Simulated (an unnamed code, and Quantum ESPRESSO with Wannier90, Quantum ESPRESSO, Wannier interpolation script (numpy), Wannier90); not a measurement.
**Do two codes agree on the Hall response of FeGe?**

Aim: run one cell of FeGe through two programs and see how far the Hall conductivities agree.

Main program and level: unnamed code, and Quantum ESPRESSO with Wannier90; PBE, plane waves, spinors with spin–orbit coupling; Wannier interpolation.

The database entry behind the starting cell differs from later determinations by our own check (about 0.2 % short), so it need not match the best structure at ambient conditions.

### 1. The starting structure

It takes space group P2_13 (No. 198, cubic). The conventional cell has a = 4.689 Å, b = 4.689 Å, c = 4.689 Å, α = 90.00°, β = 90.00°, γ = 90.00°. Nearest to Fe lie 7 Ge at 2.38 to 2.64 Å. Nearest to Ge lie 7 Fe at 2.38 to 2.64 Å. Farther neighbours are not listed.

As a file:

```cif
data_structure
_symmetry_space_group_name_H-M 'P2_13'
_symmetry_Int_Tables_number 198
_cell_length_a 4.6890
_cell_length_b 4.6890
_cell_length_c 4.6890
_cell_angle_alpha 90.000
_cell_angle_beta 90.000
_cell_angle_gamma 90.000
_cell_volume 103.10
loop_
_atom_site_label
_atom_site_type_symbol
_atom_site_symmetry_multiplicity
_atom_site_Wyckoff_symbol
_atom_site_fract_x
_atom_site_fract_y
_atom_site_fract_z
_atom_site_occupancy
Fe1 Fe 4 a 0.13500 0.13500 0.13500 1
Ge1 Ge 4 a 0.84200 0.84200 0.84200 1
```

The cell is taken from the Crystallography Open Database. 

### 2. Self-consistent run, the unnamed code

Without spin–orbit coupling the anomalous Hall conductivity of a collinear magnet vanishes, so the run uses two-component states. It also sets the energy scale for the windows of the Wannier step. With the coupling on, the direction of the moments lowers the symmetry and decides which components may be finite. A path through the zone is solved too, as a test for the model.

Starting order: parallel moments, majority spin along (0.71, 0.71, 0.00).

input.yaml reads:

```yaml
crystal:
  lattice:
    - [4.689, 0.0, 0.0]
    - [0.0, 4.689, 0.0]
    - [0.0, 0.0, 4.689]
  atoms:
    - { symbol: Fe, position: [0.135, 0.135, 0.135], spin: 2.8, spin_axis: [0.70710678, 0.70710678, 0.0] }
    - { symbol: Fe, position: [0.365, 0.865, 0.635], spin: 2.8, spin_axis: [0.70710678, 0.70710678, 0.0] }
    - { symbol: Fe, position: [0.635, 0.365, 0.865], spin: 2.8, spin_axis: [0.70710678, 0.70710678, 0.0] }
    - { symbol: Fe, position: [0.865, 0.635, 0.365], spin: 2.8, spin_axis: [0.70710678, 0.70710678, 0.0] }
    - { symbol: Ge, position: [0.842, 0.842, 0.842] }
    - { symbol: Ge, position: [0.658, 0.158, 0.342] }
    - { symbol: Ge, position: [0.342, 0.658, 0.158] }
    - { symbol: Ge, position: [0.158, 0.342, 0.658] }
kpoints:
  mp_grid: { grid: [4, 4, 4] }
  band_path:
    path:
      - [0.0, 0.0, 0.0]
      - [0.0, 0.5, 0.0]
      - [0.5, 0.5, 0.0]
      - [0.0, 0.0, 0.0]
      - [0.5, 0.5, 0.5]
      - [0.0, 0.5, 0.0]
    npoints: 15
scf:
  occupations: { method: fermi_dirac, width: 0.05 }
  n_extra_bands: 58
  max_iter: 120
  lower_state_search: "off"
hamiltonian:
  xc: pbe
  pseudopotentials: { kind: nc_fr }
magnetization:
  noncollinear: true
  spin_orbit: true
basis:
  ecutwfc: 860.0
output:
  write_bands: true
  eigenvalues: true
checkpoint:
  write: ck
```

Run with:

```
> dft run input.yaml --threads 8 --pin off --max-ram 24576MiB --backend cpu --events-out ev --progress --plain --runs-dir out
```

Numbers of over 12 decimals in the logs are rounded to 6 here.

The log of the run:

```text
Warning: basis.ecutwfc = 860 eV is below the records' recommended 1224.512381 eV, and the density's cutoff is lower with it unless basis.ecutrho_ratio is high enough to keep the records' density cutoff: compare with a run at a higher cutoff
scf.n_extra_bands = 58 over 120 filled bands (N_el = 120.0): the run solves 178 bands
Engine: dft, aarch64-unknown-linux-gnu
Pseudopotentials: kind: nc_fr
[...]
k-point 0: bands = [... 116 lower, 17.2630, 17.2776, 17.8845, 17.9010, 17.9173, 18.0563, 18.0571, 18.7383, ... 54 higher]
  k-point 1: bands = [... 116 lower, 17.1223, 17.5339, 17.7384, 17.9404, 18.0392, 18.1123, 18.2390, 18.4860, ... 54 higher]
  k-point 2: bands = [... 116 lower, 17.1246, 17.1246, 17.7805, 17.7805, 18.0667, 18.0667, 18.3910, 18.3910, ... 54 higher]
  k-point 47: bands = [... 116 lower, 17.2464, 17.2464, 17.5458, 17.5458, 17.8442, 17.8442, 18.0116, 18.0116, ... 54 higher]
[key lines of the parts left out:]
SCF converged after 24 iterations
Magnetization: |M| = 4.5619 μB,  M = (+3.2257, +3.2258, +0.0000) μB
Free energy (F): -23356.712424 eV
Fermi energy:    17.716167 eV
```

The job ended after 7.1 min (8 threads of Arm Neoverse V1, shared host; peak memory 6.8 GiB; 56 min of CPU time).

Read from the output:

* Fermi energy: 17.72 eV
* magnetization: 4.562 μB

The run ends ferromagnetic, in the typed pattern.

The cutoff lies under the one recommended for these potentials, to save time; total energies need not be converged at it.

### 3. Wannier functions

The dense sums are done on a tight-binding model made from this coarse mesh. The frozen window covers the Fermi energy, where the model has to be best; the outer window reaches high to give the trial orbitals states to project on.

Trial orbitals: Fe 4s, Fe 4p, Fe 3d, Ge 4s and Ge 4p (104 spinor functions). The windows are counted from the Fermi energy of the run before: outer to 45.3 eV above it, frozen to 2.0 eV.

input.yaml, the sections that differ from step 2:

```yaml
kpoints:
  mp_grid: { grid: [4, 4, 4] }
checkpoint:
  read: ck
  post_process_only: true
output:
  wannier:
    kmesh: [3, 3, 3]
    projections:
      - { species: Fe, l: s, shell: 4 }
      - { species: Fe, l: p, shell: 4 }
      - { species: Fe, l: d, shell: 3 }
      - { species: Ge, l: s, shell: 4 }
      - { species: Ge, l: p, shell: 4 }
    seedname: w
    disentanglement:
      window: [4.19, 62.98]
      frozen_window: [4.19, 19.72]
      conv_tol: 1.0e-07
      mix: 1.0
    minimise: true
    stability_check: false
    conv_tol: 1.0e-05
    max_iter: 1500
    write_tb: true
    ahc: { kmesh: [9, 9, 9], sigma_tolerance_s_per_cm: 25.0 }
# crystal, scf, hamiltonian, magnetization, basis: as in step 2
```

The log of the run:

```text
Warning: basis.ecutwfc = 860 eV is below the records' recommended 1224.512381 eV, and the density's cutoff is lower with it unless basis.ecutrho_ratio is high enough to keep the records' density cutoff: compare with a run at a higher cutoff
Fe: the file doesn't list 4p, so it is added from the neutral free atom
scf.n_extra_bands = 58 over 120 filled bands (N_el = 120.0): the run solves 178 bands
Engine: dft, aarch64-unknown-linux-gnu
[...]
Error: <dir> MLWF gauge products (tight-binding model / AHC scan) refused: spread minimisation did not converge (1500 line searches; its last line searches changed the spread by 1.2e-4 Å² at most; in the .spreads.toml file omega_d_ang2 is 8.673e-4 of an omega_total_ang2 of 7.593e1) — output.wannier.max_iter raises the budget of line searches: a rerun under a larger one that converges, or whose omega_d_ang2 + omega_od [...]
[key lines of the parts left out:]
Magnetization: |M| = 4.5619 μB,  M = (+3.2257, +3.2258, +0.0000) μB
Free energy (F): -23356.712424 eV
Fermi energy:    17.716167 eV
```

Wall time 17 min (8 threads); peak memory 11 GiB.

The run ended with an error.

The program's message: “Error: <dir> MLWF gauge products (tight-binding model / AHC scan) refused: spread minimisation did not converge (1500 line searches; its last line searches changed the spread by 1.2e-4 Å² at most; in …”

The step ended without the program's own results. The overlaps were written before that, so the next step builds its model from them.

### 4. Interpolation on dense meshes

The Berry curvature peaks sharply where spin–orbit coupling splits states near the Fermi energy, so the sum is repeated on finer meshes, and a temperature smooths the occupation step.

A script picks the subspace from the projections, lowers the spread by a short descent, and takes spin and orbital operators from the orthonormalised projections. Pairs of states closer than 0.02 eV are damped in the spin and orbital sums (the key broadening serves the optics alone). Meshes are rounded to multiples of the Wannier mesh, and the results are averaged over the point group, which imposes its zeros and equalities. The tops of the windows are set anew from the energies on the Wannier mesh. Vectors are given as (σ_yz, σ_zx, σ_xy). The axis is that of the majority spin, which the programs print as a positive magnetization (up less down electrons); the magnetic moment of electrons points against their spin, so papers that count along it give the other sign.

berry.in reads:

```
seed = w
model = projections
fermi_energy = 17.71617
temperature = 300
threads = 8
electrons = 48
moments = 0.849 0.866 0.001  0.849 0.866 -0.001  0.864 0.847 0.017  0.864 0.847 -0.017  -0.038 -0.038 -0.000  -0.038 -0.038 0.000  -0.038 -0.038 -0.000  -0.038 -0.038 0.000
meshes = 9 9 9  21 21 21  33 33 33
reduce_mesh = true
outer_window = 4.19 62.60
frozen_window = 4.19 19.72
subspace_iterations = 15
spread_steps = 150
start = atomic
broadening = 0.1
plane = -0.5 -0.5 -0.0  1 0 0  0 1 0
plane_points = 61
node_window = 0.2
node_mesh = 10
tight_binding_limit = true
bands_file = bands.tsv
path = 0 0 0  0 0.5 0  0.5 0.5 0  0 0 0  0.5 0.5 0.5  0 0.5 0
check_window = 1.5
```

Run with:

```
> python berry.py berry.in
```

The log of the run:

```text
Wannier interpolation of Berry-phase quantities

 bands 318, functions 104, k-points 27 (3 3 3), neighbours 6
 states in the outer window: 226 to 245; frozen: 57 to 59
 subspace: Omega_I = 67.9096 A^2 after 15 iterations; least singular value of the projections 1.37e-01; spread descent 150 steps; share on the trial orbitals 0.9849
 total spread 86.5742 A^2
   n      centre (A)                     spread (A^2)
   1    0.3463    0.2248    0.4892     0.8727
   2    0.3432    0.2267    0.4898     0.8729
   3    2.0013    4.4623    2.8343     0.8729
   4    1.9982    4.4642    2.8337     0.8727
   5    2.6895    2.1186    4.1993     0.8725
   6    2.6890    2.1192    4.1994     0.8731
[...]
sums are averaged over 2 operations of the point group (1 with time reversal)
 Fermi level of the model for 48 electrons at 300 K: 17.7188 eV (+3 meV from the typed one)

 bands on the path within 1.5 eV of the Fermi level: miss against the run's own, r.m.s. 21.1 meV, largest 195 meV (3192 levels)
 model ready after 127 s

 anomalous Hall conductivity at the Fermi level (S/cm)
   mesh            T = 0: yz          zx          xy    |  T: yz          zx          xy       seconds   points summed
    9    9    9        -61.1        15.4         0.0  |       -73.1       -71.4         0.0       5.3       729
   21   21   21         46.2        -5.5         0.0  |         7.9       -16.3         0.0      30.5      5292
   33   33   33          7.4       -41.6         0.0  |       -18.4       -18.8         0.0     109.2     19602
 mesh 9 9 9: spin Hall z:xy x:yz y:zx     171.5      69.3       5.2; orbital    1593.0    1575.6    1571.3; Nernst  -0.618   0.184   0.000
 mesh 21 21 21: spin Hall z:xy x:yz y:zx     162.7      87.5      76.2; orbital    1605.2    1606.3    1564.2; Nernst   0.591   0.474   0.000
 mesh 33 33 33: spin Hall z:xy x:yz y:zx     142.3      76.5      60.8; orbital    1597.7    1598.5    1557.0; Nernst   0.660   0.562   0.000
 without the off-diagonal position elements, mesh 21 21 21, at T:         7.9       -17.3         0.0
 largest part removed by the averaging on the shifted mesh 9 9 9 (noise of model and mesh): ahc 33, shc 47, ohc 128

 at the Fermi level, T = 300 K: states below 47.999, density of states 7.565 /eV a cell
 anomalous Nernst conductivity yz zx xy (A/(m K)):     0.660     0.562     0.000
 plasma energies xx yy zz (eV):    2.292    2.284    2.297
 spin moment of the model (muB):    3.324    3.324    0.000
 orbital moment about the atoms (muB):   0.1438   0.1433   0.0000
 spin Hall conductivity ((hbar/e) S/cm); rows current, columns field
   x         0.0        0.0       -6.7
             0.0        0.0       76.5
           -41.7        4.4        0.0
   y         0.0        0.0      -15.1
             0.0        0.0      -56.3
            60.8      -14.8        0.0
   z       -18.0      142.3        0.0
             5.7       19.0        0.0
             0.0        0.0        0.9
 orbital (atom-centred) Hall conductivity ((hbar/e) S/cm); rows current, columns field
   x         0.0        0.0      -25.1
             0.0        0.0     1598.5
             4.4    -1711.9        0.0
   y         0.0        0.0    -1717.3
             0.0        0.0       -0.2
          1557.0       13.9        0.0
   z        42.2     1597.7        0.0
         -1756.9      -22.7        0.0
             0.0        0.0        9.4
 Berry curvature dipole D_ab:  -0.0005  -0.0173   0.0000  -0.0079   0.0092   0.0000   0.0000   0.0000  -0.0284

[...]
curvature map on 61 x 61 points: largest |Omega| x y z (A^2)     1417.3      545.8      779.7

 touching points of neighbouring bands within 0.2 eV: 40 found (79 s; the search isn't exhaustive)
    k (fractional)              lower band  E-EF (eV)  Chern number
  -0.0464  -0.3917  -0.4849       50       0.142 line or unresolved
  -0.2160  -0.0388  -0.4848       47      -0.105 line or unresolved
   0.2944   0.0522  -0.4947       49       0.160 line or unresolved
   0.4853  -0.0132   0.4867       51       0.117 line or unresolved
  -0.3761   0.2691   0.4424       50       0.017 line or unresolved
   0.1197  -0.4805  -0.0139       47      -0.002 line or unresolved
   0.4765  -0.4904   0.4957       51      -0.129 line or unresolved
  -0.4105   0.1894  -0.4454       50       0.069 line or unresolved
  -0.4794   0.0555   0.1031       47       0.007 line or unresolved
   0.3709   0.2878  -0.4120       48      -0.141 line or unresolved
   0.1447  -0.0493  -0.4962       47      -0.040 line or unresolved
   0.3522  -0.3169  -0.2820       48      -0.074 line or unresolved
   0.1839   0.4987  -0.4917       49      -0.124 line or unresolved
   0.3491   0.1560   0.4997       51       0.165 line or unresolved
   0.4559  -0.4581  -0.1051       51       0.103 line or unresolved
   0.1460  -0.4765   0.3960       51       0.106 line or unresolved
  -0.0178   0.4670   0.4222       50       0.119 line or unresolved
  -0.4071   0.4968  -0.0143       50       0.135 line or unresolved
  -0.4987   0.3915   0.0675       51       0.139 line or unresolved
   0.4726  -0.1364   0.3994       50       0.107 line or unresolved
  -0.4498   0.4467  -0.0757       51       0.117 line or unresolved
   0.3750  -0.3935   0.3707       50      -0.076 line or unresolved
   0.0110   0.0148   0.1243       47       0.071       -1
   0.3484  -0.3197   0.2831       48      -0.076 line or unresolved
   0.2228   0.3251  -0.2611       49       0.029 line or unresolved
   0.4708  -0.0839  -0.3688       49       0.141 line or unresolved
   0.4746  -0.0225  -0.4291       50       0.126 line or unresolved
   0.1241   0.0132   0.0006       47       0.071       -1
  -0.2984   0.3074   0.3650       48      -0.081 line or unresolved
  -0.3844   0.4954  -0.1138       49       0.118 line or unresolved
   0.2248   0.3282   0.2580       49       0.034 line or unresolved
  -0.4694   0.3743   0.0340       49       0.122 line or unresolved
   0.1775   0.2370   0.3048       49       0.103 line or unresolved
   0.4404   0.4604   0.0224       50       0.115 line or unresolved
   0.3524  -0.3740   0.0498       49       0.143 line or unresolved
  -0.0648   0.3316  -0.4183       50       0.180 line or unresolved
  -0.2020   0.1309   0.0014       48       0.170 line or unresolved
  -0.2984   0.3021  -0.3619       48      -0.076 line or unresolved
  -0.1698   0.0241   0.0873       46       0.006 line or unresolved
   0.2456  -0.2267   0.2192       48       0.025       -1

 done after 428 s
```

Elapsed: 7.1 min, on 8 threads; peak memory 1.4 GiB; 28 min of CPU time.

The model follows the run's bands within 1.5 eV of the Fermi energy to 21 meV r.m.s. and 195 meV at worst, inside the 50 and 400 meV that were set as limits.

On the meshes from coarse to fine the Hall conductivity along the spin axis at 300 K reads -102, -6 and -26 S/cm. The value is small, and the last step changes it by about 20.

T = 300 K, mesh [33, 33, 33]. Anomalous Hall conductivity against shift of the Fermi energy, zero at the neutral filling:

```
shift of the Fermi energy (eV)  yz (S/cm)  zx (S/cm)
                         -1.50       73.9        118
                         -1.40       -167       -169
                         -1.30       -250       -273
                         -1.20       71.5      -42.7
                         -1.10        150        138
                         -1.00      -86.2      -97.5
                         -0.90       -130       -134
                         -0.80       -149       -198
                         -0.65       -520       -594
                         -0.55       -377       -361
                         -0.45       -252       -246
                         -0.35       -298       -300
                         -0.25       -227       -239
                         -0.15      -76.3        -62
                         -0.05       22.3       24.3
                          0.00      -18.4      -18.8
                          0.05      -62.8      -52.2
                          0.15      -14.6      -12.6
                          0.25      -21.4      -13.6
                          0.35      -41.8      -41.1
                          0.45      -73.4      -78.8
                          0.55      -74.6      -85.1
                          0.65       -160      -75.5
                          0.80       -111       -102
                          0.90      -70.8        -49
                          1.00        -22      -24.5
                          1.10      -48.7      -59.1
                          1.20      -51.8      -46.6
                          1.30        -36      -41.3
                          1.40      -58.1      -57.8
                          1.50      -49.4      -18.5
```

### 5. Self-consistent run, Quantum ESPRESSO

The second program starts from the same cell and the same pattern of moments (typed as fractions of the valence charge, somewhat larger).

Starting order: parallel moments, majority spin along (0.71, 0.71, 0.00).

scf.in reads:

```
&control
  calculation = 'scf', prefix = 'w', outdir = './tmp', pseudo_dir = './pseudo'
/
&system
  ibrav = 0, nat = 8, ntyp = 2
  ecutwfc = 68
  occupations = 'smearing', smearing = 'fd', degauss = 0.003675
  nbnd = 179
  noncolin = .true., lspinorb = .true.
  starting_magnetization(1) = 0.263, angle1(1) = 90.0000, angle2(1) = 45.0000
/
&electrons
  conv_thr = 1e-09, mixing_beta = 0.4, mixing_mode = 'plain', electron_maxstep = 100
/
CELL_PARAMETERS angstrom
 4.68900000 0.00000000 0.00000000
 0.00000000 4.68900000 0.00000000
 0.00000000 0.00000000 4.68900000
ATOMIC_SPECIES
 Fe 1.0 Fe.upf
 Ge 1.0 Ge.upf
ATOMIC_POSITIONS crystal
 Fe 0.13500000 0.13500000 0.13500000
 Fe 0.36500000 0.86500000 0.63500000
 Fe 0.63500000 0.36500000 0.86500000
 Fe 0.86500000 0.63500000 0.36500000
 Ge 0.84200000 0.84200000 0.84200000
 Ge 0.65800000 0.15800000 0.34200000
 Ge 0.34200000 0.65800000 0.15800000
 Ge 0.15800000 0.34200000 0.65800000
K_POINTS automatic
 4 4 4 0 0 0
```

Run with:

```
> OMP_NUM_THREADS=1 mpirun -n 8 pw.x -nk 8 -in scf.in > scf.out
```

The log of the run:

```text
[excerpt: banner, timings and solver notes left out]
Program PWSCF v.7.5 starts
     bravais-lattice index     =            0
     lattice parameter (alat)  =       8.8609  a.u.
     unit-cell volume          =     695.7245 (a.u.)^3
     number of atoms/cell      =            8
     number of atomic types    =            2
     number of electrons       =       120.00
     number of Kohn-Sham states=          179
[...]
Called by *egterg:
     Called by h_psi:
     General routines
     Parallel routines
=------------------------------------------------------------------------------=
   JOB DONE.
=------------------------------------------------------------------------------=
=------------------------------------------------------------------------------=
   JOB DONE.
=------------------------------------------------------------------------------=
[key lines of the parts left out:]
total magnetization       =     3.23     3.23    -0.00 Bohr mag/cell
!    total energy              =   -1716.92552706 Ry
the Fermi energy is    17.7160 ev
convergence has been achieved in  23 iterations
```

Read from the output:

| Property | Result |
| --- | --- |
| Fermi energy | 17.72 eV |
| magnetization | 3.23, 3.23, 0 μB |
| absolute magnetization | 5.91 μB |

The run ends ferromagnetic, in the typed pattern.

[end of part 1 of 2]

[Logs and program files are shortened in this print: banners, set-up blocks, solver, clock and traceback lines can be left out without a mark of their own.]

[Logs are printed without paths, hosts, clocks, repeated set-up lines and the standing remarks that a program may print on its own settings, such as how far it seeks lower states.]

[Hosts, paths, dates, database ids (printed as entryN), source tags and the programs' standing remarks are cut or masked in the printed files.]

[Where a cell is said to come from a database of computed structures, the database is the Materials Project.]

[Lattice constants of own cells that a recipe calls measured were typed without a cited source.]
